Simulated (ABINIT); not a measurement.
## Completion of the band sum in GW: BN (P6_3/mmc)

Wanted: gap and time of BN (P6_3/mmc) with truncated and completed band sums.

Calculated with ABINIT 10.8.3; PBE and many-body steps on it, plane waves.

## 1. The starting structure

The structure is hexagonal, space group P6_3/mmc (No. 194). The conventional cell has a = 2.504 Å, b = 2.504 Å, c = 6.661 Å, α = 90.00°, β = 90.00°, γ = 120.00°. Nearest to B lie 3 N at 1.45 Å. N has 3 B at 1.45 Å nearest. Farther neighbours and most contacts between anions are not listed.

The cell and positions come from the Crystallography Open Database and are kept as given unless a step says otherwise.

## 2. Empty states on the mesh, 6×6×2 mesh, 123 bands

This step: ABINIT 10.8.3; DFT, PBE, plane waves, norm-conserving pseudopotentials.

The sums over transitions need many empty states on a uniform mesh; this step solves for them.

File run.abi:

```
acell 3*1.0 Angstrom
rprim 
  2.503989999987 0.000000000003 0.000000000000
  -1.251994999996 2.168518950810 0.000000000000
  0.000000000000 0.000000000000 6.661200000000
ntypat 2
znucl 5 7
natom 4
typat 1 1 2 2
xred 
  0.333333333333 0.666666666667 0.250000000000
  0.666666666667 0.333333333333 0.750000000000
  0.333333333333 0.666666666667 0.750000000000
  0.666666666667 0.333333333333 0.250000000000
pp_dirpath "pseudos"
pseudos "B.upf, N.upf"
ecut 36
ngkpt 6 6 2
nshiftk 1
shiftk 0 0 0
kptopt 1
chksymbreak 0
irdden 1
istwfk *1
nband 123
prtvol 0
optdriver 6
gwr_task "HDIAGO"
paral_kgb 0
occopt 1
indata_prefix "in"
outdata_prefix "out"
tmpdata_prefix "tmp"
```

On the command line:

```sh
$ OMP_NUM_THREADS=1 mpirun -n 8 abinit run.abi > log
```

Log:

```text
.Version 10.8.3 of ABINIT. v10.8.2 released Aug 2026.

 Symmetries : space group P6_3/m m c (#194); Bravais hP (primitive hexag.)
[... echo of the input left out ...]
== DATASET  1 ==================================================================
-   mpi_nproc: 8, omp_nthreads: 1 (-1 if OMP is not activated)

--- !DatasetInfo
iteration_state: {dtset: 1, }
dimensions: {natom: 4, nkpt: 14, mband: 123, nsppol: 1, nspinor: 1, nspden: 1, mpw: 2542, }
cutoff_energies: {ecut:  36.0, pawecutdg:  -1.0, }
[...]
Indirect band gap semiconductor
 Fundamental gap:     4.314 (eV)
   VBM:     2.782 (eV) at k: [ 3.3333E-01,  3.3333E-01,  5.0000E-01]
   CBM:     7.096 (eV) at k: [ 5.0000E-01,  0.0000E+00,  0.0000E+00]
 Direct gap:         4.670 (eV) at k: [ 3.3333E-01,  3.3333E-01,  5.0000E-01]

== END DATASET(S) ==============================================================
================================================================================

 -outvars: echo values of variables after computation  --------
           etotal      0.0000000000E+00
            nband         123
             nkpt          14
          spgroup         194
 [... the other variables as echoed above ...]

 Calculation completed.
```

The job ended after 1.7 min (8 MPI ranks of Arm Neoverse N1, shared host; peak memory 3.2 GiB).

Numbers from this step:

```
gap                                                           : 4.314 eV
k of the valence top                                          : 0.3333, 0.3333, 0.5
k of the conduction bottom                                    : 0.5, 0, 0
least direct gap                                              : 4.670 eV
k points computed                                             : 14
lowest point of the top converged band, above the valence top : 107.8822 eV
```

On this mesh the gap is 4.314 eV.

The density comes from a self-consistent run that is not shown.

## 3. Screening, 6×6×2 mesh, 115 bands, screening to 190.5 eV

The RPA dielectric matrix is built and inverted for each q.

This step: RPA screening on PBE, plane waves, norm-conserving pseudopotentials.

Edit run.abi of step 2 so:

```diff
@@ -22,10 +22,11 @@
 chksymbreak 0
-irdden 1
 istwfk *1
-nband 123
-prtvol 0
-optdriver 6
-gwr_task "HDIAGO"
-paral_kgb 0
 occopt 1
+irdwfk 1
+optdriver 3
+nband 115
+ecuteps 7
+inclvkb 2
+awtr 1
+symchi 1
 indata_prefix "in"
```

Log:

```text
.Version 10.8.3 of ABINIT. v10.8.2 released Aug 2026.

 Symmetries : space group P6_3/m m c (#194); Bravais hP (primitive hexag.)
[... echo of the input left out ...]
== DATASET  1 ==================================================================
-   mpi_nproc: 8, omp_nthreads: 1 (-1 if OMP is not activated)

--- !DatasetInfo
iteration_state: {dtset: 1, }
dimensions: {natom: 4, nkpt: 14, mband: 115, nsppol: 1, nspinor: 1, nspden: 1, mpw: 2542, }
cutoff_energies: {ecut:  36.0, pawecutdg:  -1.0, }
electrons: {nelect:   1.60000000E+01, charge:   0.00000000E+00, occopt:   1.00000000E+00, tsmear:   1.00000000E-02, }

 SCREENING: Calculation of the susceptibility and dielectric matrices

 Based on a program developped by R.W. Godby, V. Olevano, G. Onida, and L. Reining.
 Incorporated in ABINIT by V. Olevano, G.-M. Rignanese, and M. Torrent.
.Using double precision arithmetic ; gwpc =  8

[... cell and pseudopotentials left out ...]
--------------------------------------------------------------------------------

 ==== K-mesh for the wavefunctions ====
 Number of points in the irreducible wedge :    14
[... list of points left out ...]
 Together with 24 symmetry operations and time-reversal symmetry
 yields    72 points in the full Brillouin Zone.

 ==== Q-mesh for the screening function ====
 Number of points in the irreducible wedge :    14
[... list of points left out ...]
 Together with 24 symmetry operations and time-reversal symmetry
 yields    72 points in the full Brillouin Zone.

 setmesh: FFT mesh size selected  =    15x   15x   50
          total number of points  =        11250

 vcoul_init : cutoff-mode = AUXILIARY_FUNCTION
 q-points for optical limit:   1
     1)      0.000010    0.000020    0.000030

- screening: taking advantage of time-reversal symmetry
- Maximum band index for partially occupied states nbvw = 8
- Remaining bands to be divided among processors   nbcw = 107
- Number of bands treated by each node ~13

 Number of electrons calculated from density =   16.0000; Expected =   16.0000
 average of density, n =  0.065550
 r_s =    1.5386
 omega_plasma =   24.6969 [eV]

 calculating chi0 at frequencies [eV] :
  1    0.000000E+00    0.000000E+00
  2    0.000000E+00    2.469694E+01

--------------------------------------------------------------------------------
  q-point number  1        q = ( 0.000000, 0.000000, 0.000000) [r.l.u.]
--------------------------------------------------------------------------------
[... chi0 elements left out ...]
 For q-point:  0.000010 0.000020 0.000030
  dielectric constant =   4.2268
  dielectric constant without local fields =   4.5515

  Average fulfillment of the sum rule on Im[epsilon] for q-point    1 :     86.83  [%]
[... wings left out ...]
  q-point number  2        q = ( 0.166667, 0.000000, 0.000000) [r.l.u.]
--------------------------------------------------------------------------------
[... chi0 elements left out ...]
  Average fulfillment of the sum rule on Im[epsilon] for q-point    2 :     91.96  [%]

 [... 12 further q-points ...]
```

It took 73 s on 8 MPI ranks; peak memory 1.1 GiB.

Numbers from this step:

```
ε∞ with local fields, on this mesh, along the program's q direction : 4.227
the same without local fields                                       : 4.551
plasma frequency                                                    : 24.70 eV
plane waves in the screening matrix                                 : 213
```

Local fields lower ε∞ by 7 %. On a Γ-centred mesh this coarse the value itself is usually too large, while a short band sum pulls it down.

## 4. 115 bands

The self-energy is evaluated for the states that the input lists, and the levels follow from it, in one-shot runs by the linearised quasiparticle equation.

This step: G0W0 on PBE, plane waves, norm-conserving pseudopotentials.

Edit run.abi of step 3 so:

```diff
@@ -25,8 +25,19 @@
 irdwfk 1
-optdriver 3
+optdriver 4
 nband 115
+gwcalctyp 0
+ecutsigx 36
+symsigma 1
+nkptgw 3
+kptgw 
+  0.3333333333 0.3333333333 0.5000000000
+  0.5000000000 0.0000000000 0.0000000000
+  0.0000000000 0.0000000000 0.0000000000
+bdgw 
+  7 10
+  7 10
+  7 10
 ecuteps 7
-inclvkb 2
-awtr 1
-symchi 1
+irdscr 1
+ppmodel 1
 indata_prefix "in"
```

Log:

```text
.Version 10.8.3 of ABINIT. v10.8.2 released Aug 2026.

 Symmetries : space group P6_3/m m c (#194); Bravais hP (primitive hexag.)
[... echo of the input left out ...]
== DATASET  1 ==================================================================
-   mpi_nproc: 8, omp_nthreads: 1 (-1 if OMP is not activated)

--- !DatasetInfo
iteration_state: {dtset: 1, }
dimensions: {natom: 4, nkpt: 14, mband: 115, nsppol: 1, nspinor: 1, nspden: 1, mpw: 2542, }
cutoff_energies: {ecut:  36.0, pawecutdg:  -1.0, }
electrons: {nelect:   1.60000000E+01, charge:   0.00000000E+00, occopt:   1.00000000E+00, tsmear:   1.00000000E-02, }

 SIGMA: Calculation of the GW corrections

 Based on a program developped by R.W. Godby, V. Olevano, G. Onida, and L. Reining.
 Incorporated in ABINIT by V. Olevano, G.-M. Rignanese, and M. Torrent.
.Using double precision arithmetic ; gwpc =  8

[... cell and pseudopotentials left out ...]
--------------------------------------------------------------------------------

 ==== K-mesh for the wavefunctions ====
 Number of points in the irreducible wedge :    14
[... list of points left out ...]
 Together with 24 symmetry operations and time-reversal symmetry
 yields    72 points in the full Brillouin Zone.

 ==== Q-mesh for screening function ====
 Number of points in the irreducible wedge :    14
[... list of points left out ...]
 Together with 24 symmetry operations and time-reversal symmetry
 yields    72 points in the full Brillouin Zone.

 vcoul_init : cutoff-mode = AUXILIARY_FUNCTION
 q-points for optical limit:   1
     1)      0.000010    0.000020    0.000030
 setmesh: FFT mesh size selected  =    24x   24x   72
          total number of points  =        41472

 Number of electrons calculated from density =   16.0000; Expected =   16.0000
 average of density, n =  0.065550
 r_s =    1.5386
 omega_plasma =   24.6969 [eV]

 === KS Band Gaps ===
  >>>> For spin  1
   Minimum direct gap =   4.6696 [eV], located at k-point      :   0.3333  0.3333  0.5000
   Fundamental gap    =   4.3142 [eV], Top of valence bands at :   0.3333  0.3333  0.5000
                                       Bottom of conduction at :   0.5000  0.0000  0.0000
 SIGMA fundamental parameters:
 PLASMON POLE MODEL  1
 number of plane-waves for SigmaX                 2481
 number of plane-waves for SigmaC and W            213
 number of plane-waves for wavefunctions          2481
 number of bands                                   115
 number of independent spin polarizations            1
 number of spinorial components                      1
 number of k-points in IBZ                          14
 number of q-points in IBZ                          14
 number of symmetry operations                      24
 number of k-points in BZ                           72
 number of q-points in BZ                           72
 number of frequencies for dSigma/dE                 9
 frequency step for dSigma/dE [eV]                0.25
 number of omega for Sigma on real axis              0
 max omega for Sigma on real axis  [eV]           0.00
 zcut for avoiding poles [eV]                     0.10

 EPSILON^-1 parameters (SCR file):
 dimension of the eps^-1 matrix on file            213
 dimension of the eps^-1 matrix used               213
 number of plane-waves for wavefunctions          2481
 number of bands                                   115
 number of q-points in IBZ                          14
 number of frequencies                               2
 number of real frequencies                          1
 number of imag frequencies                          1

 matrix elements of self-energy operator (all in [eV])

 Perturbative Calculation

--- !SelfEnergy_ee
iteration_state: {dtset: 1, }
kpoint     : [   0.333,    0.333,    0.500, ]
spin       : 1
KS_gap     :    4.670
QP_gap     :    6.114
Delta_QP_KS:    1.444
data: !SigmaeeData |
     Band     E0 <VxcDFT>   SigX SigC(E0)      Z dSigC/dE  Sig(E)    E-E0       E
        7   2.782 -16.631 -20.009   2.541   0.801  -0.249 -17.301  -0.670   2.112
        8   2.782 -16.631 -20.009   2.541   0.801  -0.249 -17.301  -0.670   2.112
        9   7.451 -10.920  -5.614  -4.371   0.828  -0.208 -10.146   0.774   8.226
       10   7.451 -10.920  -5.614  -4.371   0.828  -0.208 -10.146   0.774   8.226

--- !SelfEnergy_ee
iteration_state: {dtset: 1, }
kpoint     : [   0.500,    0.000,    0.000, ]
spin       : 1
KS_gap     :    4.750
QP_gap     :    6.139
Delta_QP_KS:    1.389
data: !SigmaeeData |
     Band     E0 <VxcDFT>   SigX SigC(E0)      Z dSigC/dE  Sig(E)    E-E0       E
        7   1.355 -14.859 -18.688   2.660   0.801  -0.249 -15.795  -0.937   0.419
        8   2.345 -16.390 -19.991   2.678   0.799  -0.252 -17.127  -0.737   1.608
[...]
--- !SelfEnergy_ee
iteration_state: {dtset: 1, }
kpoint     : [   0.000,    0.000,    0.000, ]
spin       : 1
KS_gap     :    6.581
QP_gap     :    7.707
Delta_QP_KS:    1.126
data: !SigmaeeData |
     Band     E0 <VxcDFT>   SigX SigC(E0)      Z dSigC/dE  Sig(E)    E-E0       E
[...]
8   1.476 -18.428 -22.813   3.272   0.807  -0.238 -19.326  -0.898   0.578
        9   8.056  -8.606  -4.434  -3.903   0.849  -0.178  -8.378   0.228   8.284
       10  13.045 -13.670  -7.110  -4.986   0.801  -0.249 -12.409   1.261  14.306

== END DATASET(S) ==============================================================
================================================================================

 -outvars: echo values of variables after computation  --------
           etotal      0.0000000000E+00
            nband         115
             nkpt          14
          spgroup         194
 [... the other variables as echoed above ...]

 Calculation completed.
```

Elapsed: 19 s, on 8 MPI ranks; peak memory 1.2 GiB.

This step gave:

```yaml
g0w0_gap_on_the_points_computed: 5.635 eV
starting_gap_on_the_mesh: 4.314 eV
k_of_the_valence_top: 0.3333, 0.3333, 0.5
k_of_the_conduction_bottom: 0.5, 0, 0
z_at_the_valence_top: 0.801
z_at_the_conduction_bottom: 0.835
least_direct_g0w0_gap_on_the_computed_points: 6.114 eV
```

The gap on the mesh goes from 4.31 eV to 5.63 eV, a correction of +1.32 eV.

## 5. Screening, 6×6×2 mesh, 17 bands, screening to 190.5 eV

This step: RPA screening on PBE, plane waves, norm-conserving pseudopotentials.

Edit run.abi of step 4 so:

```diff
@@ -25,19 +25,8 @@
 irdwfk 1
-optdriver 4
-nband 115
-gwcalctyp 0
-ecutsigx 36
-symsigma 1
-nkptgw 3
-kptgw 
-  0.3333333333 0.3333333333 0.5000000000
-  0.5000000000 0.0000000000 0.0000000000
-  0.0000000000 0.0000000000 0.0000000000
-bdgw 
-  7 10
-  7 10
-  7 10
+optdriver 3
+nband 17
 ecuteps 7
-irdscr 1
-ppmodel 1
+inclvkb 2
+awtr 1
+symchi 1
 indata_prefix "in"
```

Log:

```text
.Version 10.8.3 of ABINIT. v10.8.2 released Aug 2026.

 Symmetries : space group P6_3/m m c (#194); Bravais hP (primitive hexag.)
[... echo of the input left out ...]
== DATASET  1 ==================================================================
-   mpi_nproc: 8, omp_nthreads: 1 (-1 if OMP is not activated)

--- !DatasetInfo
iteration_state: {dtset: 1, }
dimensions: {natom: 4, nkpt: 14, mband: 17, nsppol: 1, nspinor: 1, nspden: 1, mpw: 2542, }
cutoff_energies: {ecut:  36.0, pawecutdg:  -1.0, }
electrons: {nelect:   1.60000000E+01, charge:   0.00000000E+00, occopt:   1.00000000E+00, tsmear:   1.00000000E-02, }

 SCREENING: Calculation of the susceptibility and dielectric matrices

 Based on a program developped by R.W. Godby, V. Olevano, G. Onida, and L. Reining.
 Incorporated in ABINIT by V. Olevano, G.-M. Rignanese, and M. Torrent.
.Using double precision arithmetic ; gwpc =  8

[... cell and pseudopotentials left out ...]
--------------------------------------------------------------------------------

 ==== K-mesh for the wavefunctions ====
 Number of points in the irreducible wedge :    14
[... list of points left out ...]
 Together with 24 symmetry operations and time-reversal symmetry
 yields    72 points in the full Brillouin Zone.

 ==== Q-mesh for the screening function ====
 Number of points in the irreducible wedge :    14
[... list of points left out ...]
 Together with 24 symmetry operations and time-reversal symmetry
 yields    72 points in the full Brillouin Zone.

 setmesh: FFT mesh size selected  =    15x   15x   50
          total number of points  =        11250

 vcoul_init : cutoff-mode = AUXILIARY_FUNCTION
 q-points for optical limit:   1
     1)      0.000010    0.000020    0.000030

- screening: taking advantage of time-reversal symmetry
- Maximum band index for partially occupied states nbvw = 8
- Remaining bands to be divided among processors   nbcw = 9
- Number of bands treated by each node ~1

 Number of electrons calculated from density =   16.0000; Expected =   16.0000
 average of density, n =  0.065550
 r_s =    1.5386
 omega_plasma =   24.6969 [eV]

 calculating chi0 at frequencies [eV] :
  1    0.000000E+00    0.000000E+00
  2    0.000000E+00    2.469694E+01

--------------------------------------------------------------------------------
  q-point number  1        q = ( 0.000000, 0.000000, 0.000000) [r.l.u.]
--------------------------------------------------------------------------------
[... chi0 elements left out ...]
 For q-point:  0.000010 0.000020 0.000030
  dielectric constant =   4.1475
  dielectric constant without local fields =   4.4029

  Average fulfillment of the sum rule on Im[epsilon] for q-point    1 :     24.77  [%]
[... wings left out ...]
  q-point number  2        q = ( 0.166667, 0.000000, 0.000000) [r.l.u.]
--------------------------------------------------------------------------------
[... chi0 elements left out ...]
  Average fulfillment of the sum rule on Im[epsilon] for q-point    2 :     51.74  [%]

 [... 12 further q-points ...]
```

Elapsed: 14 s, on 8 MPI ranks; peak memory 0.76 GiB; 1.8 min of CPU time.

Numbers from this step:

```
ε∞ with local fields, on this mesh, along the program's q direction : 4.147
the same without local fields                                       : 4.403
plasma frequency                                                    : 24.70 eV
plane waves in the screening matrix                                 : 213
```

(Part 1 of 2 ends here.)

[Paths, hosts, dates, memory and timing lines, banners, echoed tables and standing remarks are left out of the program output.]

[Logs are printed without paths, hosts, clocks, repeated set-up lines and the standing remarks that a program may print on its own settings, such as how far it seeks lower states.]

[Runs of the session that timed out or met a known fault of the program may be left out.]

[Hosts, paths, dates, database ids (printed as entryN), source tags and the programs' standing remarks are cut or masked in the printed files.]

[G0W0 gaps are taken among the corrected bands and points alone; a level outside them can change the order at an edge.]

[Where the unnamed code stands beside ABINIT at settings called matched, ABINIT's density can come from a denser mesh and the files from another edition; pairs whose starting gaps differed by over 0.03 eV were left out, so agreement reads better than it is.]
